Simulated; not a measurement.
# Charge state 0 of H_i (antibonding, by N) in Ca3Al2N4 (C2/c)

Aim: the structure, spin and electronic states of H_i (antibonding, by N) in Ca3Al2N4 (C2/c) with charge 0. The model is a cell of 72 host atoms with 1 H put in.

Program: an electronic-structure code. Level of theory: plane-wave PAW DFT, PBEsol and LDA; relaxation and single points of a defect supercell. Results are calculated unless marked as measured.

This is a report of a sequence of runs, with most program output left out.

## 1. Set-up

The cell holds 73 atoms: 24 Ca, 16 Al, 32 N and 1 H. Its edges and angles: a = 9.866 Å, b = 11.675 Å, c = 13.328 Å, α = 45.9°, β = 60.2°, γ = 75.9°. It derives from Ca3Al2N4 (space group C2/c). Nearest the centre at fractional (0.416, 0.600, 0.370): H73 at 0.00 Å, N41 at 1.01 Å, Ca21 at 1.66 Å, Ca13 at 2.13 Å, Al25 at 2.33 Å, Ca3 at 2.66 Å, N69 at 2.67 Å, Al31 at 2.94 Å.

Structure file:

The host's dielectric constants go in as inputs: principal values (5.47, 5.64, 5.68) for the electrons alone, principal values (16.13, 16.35, 22.68) with the ions, computed on the host (DFPT, PBEsol).

The cell's shortest repeat is 9.9 Å.

The run is spin-polarised, with the moment locked to 1 μB.

## 2. Geometry, PBEsol

Each atom starts 0.05 Å or so off its site in a random direction. Forces are taken at one point at (¼, ¼, ¼). The electron count is odd, so at least one spin is unpaired; this run locks the moment at 1 μB.

Contents of q0_M1.relax/input.yaml:

```yaml
crystal:
  lattice:
    - [-0.19577325, 8.20690592, 5.47275331]
    - [10.30594619, 0.0, 5.48629118]
    - [10.50171944, 8.20690592, 0.01353787]
  atoms:
    - { symbol: Ca, position: [0.21604011, 0.2379503, 0.1465317] }
    - { symbol: Ca, position: [0.21604011, 0.2379503, 0.6465317] }
    - { symbol: Ca, position: [0.71604011, 0.7379503, 0.1465317] }
    - { symbol: Ca, position: [0.71604011, 0.7379503, 0.6465317] }
    - { symbol: Ca, position: [0.28395989, 0.2620497, 0.3534683] }
    - { symbol: Ca, position: [0.28395989, 0.2620497, 0.8534683] }
    - { symbol: Ca, position: [0.78395989, 0.7620497, 0.3534683] }
    - { symbol: Ca, position: [0.78395989, 0.7620497, 0.8534683] }
[... 28 atom lines left out ...]
    - { symbol: Al, position: [0.08735002, 0.50204369, 0.29367252] }
    - { symbol: Al, position: [0.08735002, 0.50204369, 0.79367252] }
    - { symbol: Al, position: [0.58735002, 0.00204369, 0.29367252] }
    - { symbol: Al, position: [0.58735002, 0.00204369, 0.79367252] }
    - { symbol: "N", position: [0.46087693, 0.51962889, 0.35921945] }
    - { symbol: "N", position: [0.46087693, 0.51962889, 0.85921945] }
    - { symbol: "N", position: [0.96087693, 0.01962889, 0.35921945] }
    - { symbol: "N", position: [0.96087693, 0.01962889, 0.85921945] }
    - { symbol: "N", position: [0.25421628, 0.66727585, 0.17068213] }
    - { symbol: "N", position: [0.25421628, 0.66727585, 0.67068213] }
    - { symbol: "N", position: [0.75421628, 0.16727585, 0.17068213] }
    - { symbol: "N", position: [0.75421628, 0.16727585, 0.67068213] }
    - { symbol: "N", position: [0.10921945, 0.41027473, 0.21087693] }
    - { symbol: "N", position: [0.10921945, 0.41027473, 0.71087693] }
    - { symbol: "N", position: [0.60921945, 0.91027473, 0.21087693] }
    - { symbol: "N", position: [0.60921945, 0.91027473, 0.71087693] }
    - { symbol: "N", position: [0.07931787, 0.34217425, 0.49578372] }
    - { symbol: "N", position: [0.07931787, 0.34217425, 0.99578372] }
    - { symbol: "N", position: [0.57931787, 0.84217425, 0.49578372] }
    - { symbol: "N", position: [0.57931787, 0.84217425, 0.99578372] }
    - { symbol: "N", position: [0.39078055, 0.08972527, 0.28912307] }
    - { symbol: "N", position: [0.39078055, 0.08972527, 0.78912307] }
    - { symbol: "N", position: [0.89078055, 0.58972527, 0.28912307] }
    - { symbol: "N", position: [0.89078055, 0.58972527, 0.78912307] }
    - { symbol: "N", position: [0.42068213, 0.15782575, 0.00421628] }
    - { symbol: "N", position: [0.42068213, 0.15782575, 0.50421628] }
    - { symbol: "N", position: [0.92068213, 0.65782575, 0.00421628] }
    - { symbol: "N", position: [0.92068213, 0.65782575, 0.50421628] }
    - { symbol: "N", position: [0.03912307, 0.98037111, 0.14078055] }
    - { symbol: "N", position: [0.03912307, 0.98037111, 0.64078055] }
    - { symbol: "N", position: [0.53912307, 0.48037111, 0.14078055] }
    - { symbol: "N", position: [0.53912307, 0.48037111, 0.64078055] }
    - { symbol: "N", position: [0.24578372, 0.83272415, 0.32931787] }
    - { symbol: "N", position: [0.24578372, 0.83272415, 0.82931787] }
    - { symbol: "N", position: [0.74578372, 0.33272415, 0.32931787] }
    - { symbol: "N", position: [0.74578372, 0.33272415, 0.82931787] }
  supercell: [1, 1, 1]
  defects:
    - { interstitial: { symbol: H, position: [0.416075, 0.600323, 0.369555] } }
basis:
  ecutwfc: 420
  xc_grid: 2
hamiltonian:
  xc: pbesol
  pseudopotentials: { kind: paw, paw: { folder: soft_1 }, xc_functional: pbe }
kpoints:
  mp_grid: { grid: [1, 1, 1], shift: [0.25, 0.25, 0.25] }
magnetization:
  spin_polarized: true
  initial_magnetization: 1
  spin_locking: { lock_magnetization: hard }
scf:
  occupations: { method: fixed }
  max_iter: 100
output:
  forces: true
  charged_corrections:
    epsilon: [[5.63, 0.0, 0.04], [0.0, 5.68, 0.0], [0.04, 0.0, 5.48]]
    static_epsilon: [[16.38, 0.0, -0.46], [0.0, 16.13, 0.0], [-0.46, 0.0, 22.65]]
relax:
  f_tol: 0.02
  max_steps: 80
  random_displacement: { amplitude: 0.05, seed: 8478 }
checkpoint:
  write: "../q0_M1.relax.run"
  compress: false
  write_wavefunctions: true
  write_every: 100000
```

The run is started by

```sh
dft run input.yaml --threads 4 --pin off --max-ram 7536MiB --backend cpu --events-out ev --progress --plain --runs-dir out
```

Wall time 4.5 min (4 threads of Arm Neoverse V2, shared host); peak memory 3.2 GiB.

The steps of the relaxation:

```
step  energy less that of the first step (eV)  largest force component (eV/Å)
   1                                   0.0000                          4.6568
   2                                  -1.9089                          1.6101
   3                                  -2.3812                          0.5363
   4                                  -2.5622                          1.0197
   5                                  -2.6474                          1.2832
   6                                  -2.7789                          0.3833
   7                                  -2.8477                          0.3965
   8                                  -2.9407                          0.3949
   9                                  -3.0323                          0.3644
  10                                  -3.0481                          0.2702
  11                                  -3.0773                          0.0890
  12                                  -3.0831                          0.0294
  13                                  -3.0838                          0.0072
```

The atoms that moved most (Å, from the sites as typed, ahead of the random displacement, the mean shift of all atoms taken out):

```
atom      dx      dy      dz  length
 H73  -0.583   0.806   0.411   1.076
 Ca3   0.011  -0.003   0.259   0.259
 N41  -0.051  -0.097  -0.184   0.214
Ca21   0.097  -0.007  -0.016   0.098
 N51   0.031  -0.043   0.075   0.092
Al31  -0.073  -0.017  -0.051   0.091
 Ca7  -0.020  -0.046  -0.070   0.086
Ca16   0.043  -0.059   0.005   0.073
```

The largest force component ends at 0.0072 eV/Å, within the tolerance of 0.02 eV/Å. The energy fell by 3.08 eV, counted from the randomly displaced start.

Neighbours of H73 at the end:

```
atom  distance (Å)
 N41         1.090
Ca21         2.227
Ca20         2.274
 Ca3         2.281
Al31         2.488
Al25         2.571
 N71         3.038
Ca13         3.173
 N56         3.215
```

## 3. Levels and charges at this geometry

The relaxed structure is kept and the sampling changed to a 2×2×2 shifted mesh. This run also reports how far each state near the gap is spread, and the spin density at the nuclei.

The sampling is now a 2×2×2 shifted mesh.

Contents of q0_M1.point/input.yaml:

```yaml
crystal:
  checkpoint: "../q0_M1.relax.run"
  host: checkpoint
basis:
  ecutwfc: 420
  xc_grid: 2
hamiltonian:
  xc: pbesol
  pseudopotentials: { kind: paw, paw: { folder: soft_1 }, xc_functional: pbe }
kpoints:
  mp_grid: { grid: [2, 2, 2], shift: [0.5, 0.5, 0.5] }
magnetization:
  spin_polarized: true
  initial_magnetization: 1
  spin_locking: { lock_magnetization: hard }
scf:
  occupations: { method: fermi_dirac, width: 0.01 }
  max_iter: 100
output:
  forces: true
  eigenvalues: true
  charged_corrections:
    epsilon: [[5.63, 0.0, 0.04], [0.0, 5.68, 0.0], [0.04, 0.0, 5.48]]
    static_epsilon: [[16.38, 0.0, -0.46], [0.0, 16.13, 0.0], [-0.46, 0.0, 22.65]]
    defect_position: [0.416075, 0.600323, 0.369555]
  eigenstates: { localisation: true }
  populations: true
  efg: {}
  band_densities: [{ bands: [v1, v1] }, { bands: [c1, c1] }]
  write_density: true
  write_potential: true
  volumetric_format: npy
checkpoint:
  read: "../q0_M1.relax.run"
  write: "../q0_M1.point.run"
  compress: false
  write_wavefunctions: false
  write_every: 100000
```

It took 2.9 min on 4 threads; peak memory 5.4 GiB; 11 min of CPU time.

Under PBEsol at a 2×2×2 shifted mesh the largest force component on this structure is 0.10 eV/Å, so it isn't at rest in these settings.

From eigenstates.tsv, first k-point; energies on the run's zero. The participation number counts the atoms that a state is spread over, of 73; bands count from 0.

```
spin  band  energy (eV)  occupation  participation  largest share on  share
down   218        8.141        1.00           35.8               N53   0.06
down   219        8.179        1.00           34.7               N46   0.07
down   220        8.199        1.00           33.1               N61   0.06
down   221        8.216        1.00           31.9               N70   0.06
down   222        8.283        1.00           29.9               N45   0.07
down   223        8.328        1.00           25.1               N69   0.08
down   224       11.149        0.00           46.2               Ca2   0.04
down   225       11.490        0.00           40.2               H73   0.05
down   226       11.633        0.00           43.8              Ca16   0.04
down   227       11.690        0.00           39.9               Ca2   0.06
down   228       11.717        0.00           48.3               Ca4   0.05
  up   219        8.175        1.00           35.1               N46   0.07
  up   220        8.193        1.00           33.3               N55   0.06
  up   221        8.212        1.00           31.7               N70   0.06
  up   222        8.278        1.00           29.8               N71   0.07
  up   223        8.324        1.00           25.0               N69   0.08
  up   224       10.813        1.00           14.6               H73   0.20
  up   225       11.283        0.00           43.5               H73   0.05
  up   226       11.562        0.00           42.9               Ca7   0.04
  up   227       11.622        0.00           44.1              Ca16   0.05
  up   228       11.696        0.00           52.0               Ca2   0.04
  up   229       11.721        0.00           42.2              Ca13   0.05
```

Under PBEsol at the first k-point of a 2×2×2 shifted mesh, the highest filled state is spin up, spread over 15 of 73 atoms, and the lowest empty one, 0.34 eV above it, is spin down, spread over 46 of 73 atoms.

Löwdin populations of the atoms near the centre, and their excess over far atoms of the same element, which can also hold differences between inequivalent host sites (the log counts sites from 0):

```
atom  distance from the centre (Å)  electrons  excess
 H73                          1.08      0.954       -
 N41                          1.09      6.117  -0.184
Ca21                          1.74      8.299   0.001
Ca13                          2.17      8.275  -0.024
Al25                          2.39      2.336  -0.041
 N69                          2.68      6.300  -0.002
 Ca3                          2.90      8.324   0.026
Al31                          3.01      2.339  -0.038
```

The largest moments in the atoms' spheres: Ca3 0.04, Ca21 0.04, Ca20 0.04, N41 0.03, Ca7 0.02, H73 0.01 μB.

Contact couplings A = (2/3) μ0 ge μB gN μN ρs / (2S h), for each element's most abundant magnetic isotope:

```
atom  isotope  distance from the centre (Å)  contact spin density (e/Å³)  A (MHz)
 N41      14N                          1.09                        0.797     38.2
 H73       1H                          1.08                       0.0516     34.2
 Ca3     43Ca                          2.90                        0.473    -21.1
Ca21     43Ca                          1.74                        0.243    -10.9
Al37     27Al                          4.42                       0.0552      9.5
Ca20     43Ca                          3.07                        0.194     -8.6
Al32     27Al                          5.51                       0.0439      7.6
 N59      14N                          4.29                        0.118      5.7
 N68      14N                          3.62                       0.0640      3.1
 Ca7     43Ca                          4.25                       0.0677     -3.0
```

Spin density in the ac plane at fractional y = 0.600, through the centre, with atoms of Ca and Al and N and H within 0.45 Å of it.

Ten even steps from '_' (0.000 e/Å³) to '@' (0.090 e/Å³), each cell a mean:
```
________________________________________________________
________________________________________________________
________________________________________________________
________________________________________________________
________________________________________________________
________________________________________________________
________________________________________________________
________________________________________________________
________________________________________________________
________________________________________________________
________________________________________________________
____________________....________________________________
____________________..____::::::....____________________
__________________________--++++==--::..________________
__________________________..++%%%%##==::..______________
____________________________::##@@@@##==::______________
__________________________..__..++****==::______..______
__________________________________..::::..______..______
________________________________________________________
________________________________________________________
________________________________________________________
________________________________________________________
________________________________________________________
________________________________________________________
```
Columns run along a (9.9 Å), rows up along c (13.3 Å). Atoms in or near the plane, at fractional coordinates: Ca at (0.17, 0.43), Ca at (0.17, 0.93), Ca at (0.39, 0.47), Ca at (0.40, 0.96), Al at (0.46, 0.16), Al at (0.45, 0.66), N at (0.90, 0.28), N at (0.89, 0.79), H at (0.53, 0.35).

[end of part 1 of 2]

[Logs are printed without paths, hosts, clocks, repeated set-up lines and the standing remarks that a program may print on its own settings, such as how far it seeks lower states.]

[Hosts, paths, dates, database ids (printed as entryN), source tags and the programs' standing remarks are cut or masked in the printed files.]

[A defect's name tells the site on which it was built; relaxed atoms can leave that site.]

[For some hosts the program warned that the k-mesh of the response run may be too coarse for force constants and the static dielectric constant; such warnings are not shown here.]
